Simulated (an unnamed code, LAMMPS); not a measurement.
# Amorphous 29Ga2O3-71GeO2 (mol %) (86 atoms) under strain: runs compared

Aim: relax amorphous 29Ga2O3-71GeO2 (mol %) (86 atoms), then change its volume and shape to read moduli from the stress.

Computed with the unnamed code: Kohn-Sham DFT, PBE, PAW (set soft_2), plane waves.

**1. The cell as built**

The cell holds 86 atoms: 14 Ga, 17 Ge and 55 O. Its edges and angles: a = 11.142 Å, b = 11.142 Å, c = 11.142 Å, α = 90.0°, β = 90.0°, γ = 90.0°. 86 atoms (14 Fe, 17 Ge, 55 O) placed at random at 3.54 g/cm³, melted at 5000 K for 10 ps at fixed volume with the Morse and Coulomb pair potential with partial charges (Pedone, Malavasi, Menziani, Cormack and Segre, J. Phys. Chem. B 110, 11780 (2006)). Quenched from 5000 K to 300 K at 100 K/ps and fixed volume, held 5 ps, then minimised at fixed cell. Then Fe was replaced by Ga and the cell scaled by 1.006 (the potential has no terms for the new elements, so the cell is a start for a DFT relaxation).

What the set-up can't give: The quench rate of 100 K/ps is orders of magnitude faster than experiment, which tends to freeze in extra defects. The starting topology of bonds comes from the classical model, and needn't be the one that DFT or experiment would give. Sampling is at Γ alone.

**2. The reference run**

The reference is a single point at the end of the relaxation.

Every strained cell starts from the geometry of this run, and its atoms are relaxed with the cell held.

Its input, with most atom lines left out:

```yaml
crystal:
  lattice:
    - [10.46766, -0.40125, -0.04625]
    - [-0.40125, 10.83137, 0.07851]
    - [-0.04625, 0.07851, 10.57316]
  atoms:
    - { symbol: Ga, position: [0.9655, 0.66179, 0.97899] }
    - { symbol: Ga, position: [0.6782, 0.96535, 0.1155] }
    - { symbol: Ga, position: [0.77431, 0.35136, 0.91588] }
    - { symbol: Ga, position: [0.44137, 0.72413, 0.68755] }
    - { symbol: Ga, position: [0.8516, 0.39882, 0.19537] }
    - { symbol: Ga, position: [0.11545, 0.90435, 0.94118] }
    - { symbol: Ga, position: [0.256, 0.28403, 0.72446] }
    [... atom lines 8 to 86 left out ...]
kpoints:
  mp_grid: { grid: [1, 1, 1] }
hamiltonian:
  xc: pbe
scf:
  occupations: { method: fermi_dirac, width: 0.05 }
output:
  forces: true
  stress: true
  populations: true
  dos:
    method: { smearing: { sigma: 0.08 } }
    de: 0.1
    projected: { site_lists: { Ga: [Ga], Ge: [Ge], O: [O] } }
  eigenvalues: true
  write_density: true
  write_potential: true
  volumetric_format: npy
  elf: true
```

| Property | Result |
| --- | --- |
| free energy per atom | -1827.7402 eV/atom |
| r.m.s. force component | 0.00557 eV/Å |
| pressure | -0.01362 GPa |

Filled and empty levels are parted by 2.04 eV (at Γ alone); a semilocal functional tends to put such gaps too low. In a disordered cell it changes from sample to sample, and tail or defect levels can set it.

**3. The runs**

Each row is one run, on 4 threads of Intel Xeon Platinum 8488C (Sapphire Rapids), shared host. The free energy is the program's total, comparable only between runs with the same functional, potentials and atoms.

```tsv
run	atoms	outcome	ionic steps, all passes	free energy (eV)	time	host memory (GiB)
Single point at the start	86	converged	-	-157173.031	11 s	2.1
Cell and atoms relaxed	86	converged	43	-157185.658	8.8 min	2.1
Single point at the relaxed geometry	86	converged	-	-157185.658	16 s	1.8
Volume -3 %	86	converged	7	-157185.506	65 s	1.8
Volume +3 %	86	converged	9	-157185.473	91 s	1.9
Volume -6 %	86	converged	7	-157184.903	66 s	1.8
Volume +6 %	86	converged	8	-157184.936	94 s	1.9
Volume -10 %	86	converged	12	-157183.252	1.9 min	1.8
Stretched by 1 % along x	86	converged	3	-157185.607	30 s	1.9
Compressed by 1 % along x	86	converged	8	-157185.625	82 s	1.9
Sheared by 2 % in xy	86	converged	5	-157185.611	51 s	1.9
```

In some runs the program notes that the exchange-correlation potential is rough where the density is thin and the SCF threshold is loose for the stress.

**4. Pressure against volume**

Atoms are relaxed at each volume, in the scaled cell.

```tsv
volume change (%)	volume (Å³/atom)	energy change (meV/atom)	pressure (GPa)	largest move on relaxing (Å)	bonds	gap (eV)
-10	12.527	27.97	7.12	0.47	146	2.31
-6	13.083	8.78	3.89	0.32	144	2.22
-3	13.501	1.76	1.62	0.27	144	2.12
+0	13.918	0.00	-0.01	-	141	2.04
+3	14.336	2.16	-1.64	0.16	141	1.80
+6	14.754	8.39	-3.14	0.28	140	1.59
```

**5. Uniaxial strain and shear**

Stress (GPa, compression positive) less that of the relaxed cell, atoms relaxed:

```tsv
strain	xx	yy	zz	xy	energy change (meV/atom)
stretched by 1 % along x	-1.438	-0.488	-0.406	-0.019	0.60
compressed by 1 % along x	1.032	0.352	-0.011	0.016	0.38
sheared by 2 % in xy	-0.122	0.078	-0.020	-0.651	0.54
```

**6. Findings**

The bulk modulus, from the slope of pressure against ln V over the three points nearest the relaxed volume, is 54.2 GPa; between neighbouring points the slope runs 74, 72, 54, 55 and 52 GPa from the smallest volume up, without a steady fall, so no pressure derivative is given. The count of bonds runs from 140 to 146 over the series, so at some points contacts cross the cutoffs. The gap goes from 2.31 eV at the smallest volume to 1.59 eV at the largest, -4.3 eV per unit of ln V by a straight line, on the run's k-points. Stretch and compression disagree (xx stress changes of -1.44 and 1.03 GPa), so C11 is only a mean of unlike responses. In the Cartesian axes of the cell, finite differences give C11 = 124, C12 = 42.0, C13 = 19.7 and C66 = 32.6 GPa (the shear of 2 % is the engineering strain, εxy = 0.01).

**Limits.** Strains are finite and relaxations stop at the force tolerance of the input, which can leave moduli too stiff; they are those of a static cell at zero temperature. Volumes are changed with the cell's shape held, so in an anisotropic solid the modulus lies over the one under free hydrostatic load. The program notes that the SCF threshold of the relaxations is loose for the stress.

The DFT runs together took 19 min of wall time.

[Logs are printed without paths, hosts, clocks, repeated set-up lines and the standing remarks that a program may print on its own settings, such as how far it seeks lower states.]

[Hosts, paths, dates, database ids (printed as entryN), source tags and the programs' standing remarks are cut or masked in the printed files.]
